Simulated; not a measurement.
# How KMgF3 absorbs and reflects light, part 2 of 2

Aim: the dielectric function of KMgF3, and the optical constants that follow from it.

DFT, PBE, plane-wave PAW, default files, scalar-relativistic, independent-particle optical response without local fields.

So far, electronic dielectric constant ε∞, mean over x, y and z (by symmetry where fewer were run): step 3 (spectrum) 2.17.

## Step 4: Static response with local fields

Perturbation theory gives the static response with local fields and the functional's kernel, and it needs no empty bands.

This step: DFT, PBE, plane-wave PAW, default files, scalar-relativistic, static field response by perturbation theory with local fields.

Contents of input.yaml:

```yaml
crystal:
  lattice:
    - [3.9859, 0.0, 0.0]
    - [0.0, 3.9859, 0.0]
    - [0.0, 0.0, 3.9859]
  atoms:
    - { symbol: K, position: [0.5, 0.5, 0.5] }
    - { symbol: Mg, position: [0.0, 0.0, 0.0] }
    - { symbol: F, position: [0.0, 0.0, 0.5] }
    - { symbol: F, position: [0.0, 0.5, 0.0] }
    - { symbol: F, position: [0.5, 0.0, 0.0] }
kpoints:
  mp_grid: { grid: [6, 6, 6] }
scf:
  occupations: { method: fixed }
hamiltonian:
  xc: pbe
  pseudopotentials: { kind: paw }
dielectric: {}
```

Launch:

```bash
$ dft run input.yaml --threads 2 --pin off --max-ram 5120MiB --backend cpu --events-out ev --progress --plain --runs-dir out
```

Numbers of over 12 decimals in the logs are rounded to 6 here.

Output:

```text
[...]
Crystal: 5 atoms, lattice volume = 63.326 Å³
Basis set: ecut = 420 eV, 1237 PW (Γ), exchange–correlation on 54×54×54 points (8 copies of the dense FFT grid, shifted against one another)
Bands: 25, of which v1, the nominal top of the filled ones, is band 20 counted from 1 (19 counted from 0)
Symmetry: 48 space group operations
k-points: 40 of 216 (irreducible under 8 space group operations, time reversal used)
[...]
SCF iter   1: F=—  HF=-5894.699814 eV  |F-HF|=—  |Δ(HF+E_count)|=         —  Δρ=5.09e-4  dr2=4.06e-5  ethr=1.77e-3  ⟨swp⟩=4.3  Hψ=4213  notcnv=0  defer=64
[...]
SCF iter   8: F=-5894.699661 eV  HF=-5894.699661 eV  |F-HF|=1.46e-11  |Δ(HF+E_count)|=  3.18e-11  Δρ=1.93e-7  dr2=1.75e-11  ethr=1.00e-12  ⟨swp⟩=8.2  Hψ=3835  notcnv=0
SCF 1 converged in 8 iterations: F = -5894.699661 eV  dr2 = 1.75e-11
[...]
DFPT response loops at Γ: preconditioner auto → none (the input reference at scf.mixing.eps_inf says where Resta's filter doesn't serve); β = 0.50; Broyden in place of MSR1
SCF converged after 8 iterations
Free energy (F): -5894.699661 eV
[...]
Internal energy: -5894.699661 eV  (E = F + TS)
E sigma→0 (E₀):  -5894.699661 eV
Fermi energy:    2.851177 eV
[...]
--- Band table (eV; the first three rows and the last of 40) ---
  k-point 0: bands = [... 16 lower, 2.2270, 2.5305, 2.5305, 2.5305, 10.1856, 12.9408, 12.9408, 15.0659, ... 1 higher]
  k-point 1: bands = [... 16 lower, 2.1708, 2.2739, 2.4776, 2.4776, 10.6666, 13.1827, 13.2273, 15.1884, ... 1 higher]
  k-point 2: bands = [... 16 lower, 2.0536, 2.0536, 2.3744, 2.3744, 11.8417, 13.6901, 13.6942, 15.4707, ... 1 higher]
  k-point 39: bands = [... 16 lower, 1.7429, 2.8512, 2.8512, 2.8512, 13.3132, 13.3132, 13.3132, 16.8149, ... 1 higher]
--- Dielectric response (ions clamped): 1 representative field direction + reference, on 40 of 216 k-points (Σ response iterations 8) ---
  k mesh reduced under 8 symmetry operations, with k and −k counted as one. Each operation leaves every solved perturbation unchanged. A smaller set is not considered because the run solves the response to a homogeneous field
  ε∞ (high-frequency dielectric tensor):
        2.094362    -0.000000    -0.000000
       -0.000000     2.094362     0.000000
        0.000000     0.000000     2.094362
  Born effective charges Z* (e; rows j = field, columns β = displacement):
    site 0:
         1.18769    0.00000   -0.00000
         0.00000    1.18769    0.00000
        -0.00000    0.00000    1.18769
    site 1:
         2.00784   -0.00000    0.00000
        -0.00000    2.00784    0.00000
         0.00000    0.00000    2.00784
    site 2:
        -0.96005    0.00000    0.00000
         0.00000   -0.96005    0.00000
         0.00000    0.00000   -1.27542
    site 3:
        -0.96005   -0.00000    0.00000
         0.00000   -1.27542    0.00000
         0.00000    0.00000   -0.96005
    site 4:
        -1.27542   -0.00000   -0.00000
         0.00000   -0.96005    0.00000
         0.00000    0.00000   -0.96005
  Z* charge neutrality: 1.039e-4 e pre-enforcement
  k-mesh period / interband length: 23.9 Å / 0.84 Å = 28.31 at k = (0.0000, 0.0000, 0.0000), direct gap 7.655 eV — 14 or more, which is no proof of convergence
```

It took 9.4 s on 2 threads of Intel Xeon Platinum 8259CL at 2.50GHz (Skylake/Cascade Lake), shared host; peak memory 0.53 GiB.

This step gave:

```
electronic dielectric constant ε∞, mean over x, y and z (by symmetry where fewer were run) : 2.094
```

ε∞ with local fields:

```
2.09 0.00 0.00
0.00 2.09 0.00
0.00 0.00 2.09
```

Diagonal elements. Born, by row:

| atom | Z*xx (e) | Z*yy (e) | Z*zz (e) |
| --- | --- | --- | --- |
| K1 | 1.188 | 1.188 | 1.188 |
| Mg2 | 2.008 | 2.008 | 2.008 |
| F3 | -0.96 | -0.96 | -1.275 |
| F4 | -0.96 | -1.275 | -0.96 |
| F5 | -1.275 | -0.96 | -0.96 |

Mean Born charges are K +1.19, Mg +2.01 and F -1.07, against formal valences of +1, +2 and -1. The largest lies a little above its ionic value.

## Step 5: Summary of results

| Quantity | Value |
| --- | --- |
| gap on the path | 7.33 eV |
| least direct gap on the path | 7.66 eV |
| electronic dielectric constant ε∞, mean over x, y and z (by symmetry where fewer were run) (independent particles) | 2.17 |
| absorption onset, first axis (α over 10⁴ cm⁻¹, or the direct gap if that lies higher) | 7.65 eV |
| main peak of Im epsilon, first axis | 21.8 eV |
| centre of weight of the strongest loss peak in the window, first axis | 25.9 eV |
| electronic dielectric constant ε∞, mean over x, y and z (by symmetry where fewer were run) (static response with local fields) | 2.09 |

At this level (PBE, independent particles) KMgF3 has ε∞ = 2.17 (2.09 with local fields) and n = 1.47 at 1550 nm; absorption sets in near 7.7 eV, and Im ε peaks at 21.8 eV. The gap is indirect (7.33 eV), so absorption without phonons can begin only at the direct gap of 7.66 eV. Lines 0.15 eV wide carry a tail of absorption under the direct gap, past the threshold already at 7.61 eV. Absorption passes 10⁴ cm⁻¹ from the direct gap on, 7.65 eV, in the ultraviolet, so the visible is passed. The strongest loss structure up to 40 eV has its centre of weight at 25.9 eV; a free-electron gas of the 24.7 electrons in the f-sum would put its plasmon at 23.2 eV. The f-sum over the summed bands holds 24.7 of the cell's 40 electrons outside the frozen cores, 22 of which lie in bands more than 12 eV below the Fermi level, whose transitions come at higher energies. Up to 40 eV the strength has a mean oscillator energy of 18.5 eV, close to the main peak. A film 1 µm thick would pass 93 % of daylight and look colourless in transmission (x = 0.313, y = 0.329). With local fields and the functional's kernel the static response is 2.09 against 2.17 for independent particles (-4 %). In the base spectrum excitons and phonon-assisted transitions are missing, and so are local fields; PBE gaps are as a rule too small, which pulls the onset down and ε∞ up. In the base run ε includes the program's bounded estimate of what the bands above those summed add.

[Logs are printed without paths, hosts, clocks, repeated set-up lines and the standing remarks that a program may print on its own settings, such as how far it seeks lower states.]

[Hosts, paths, dates, database ids (printed as entryN), source tags and the programs' standing remarks are cut or masked in the printed files.]
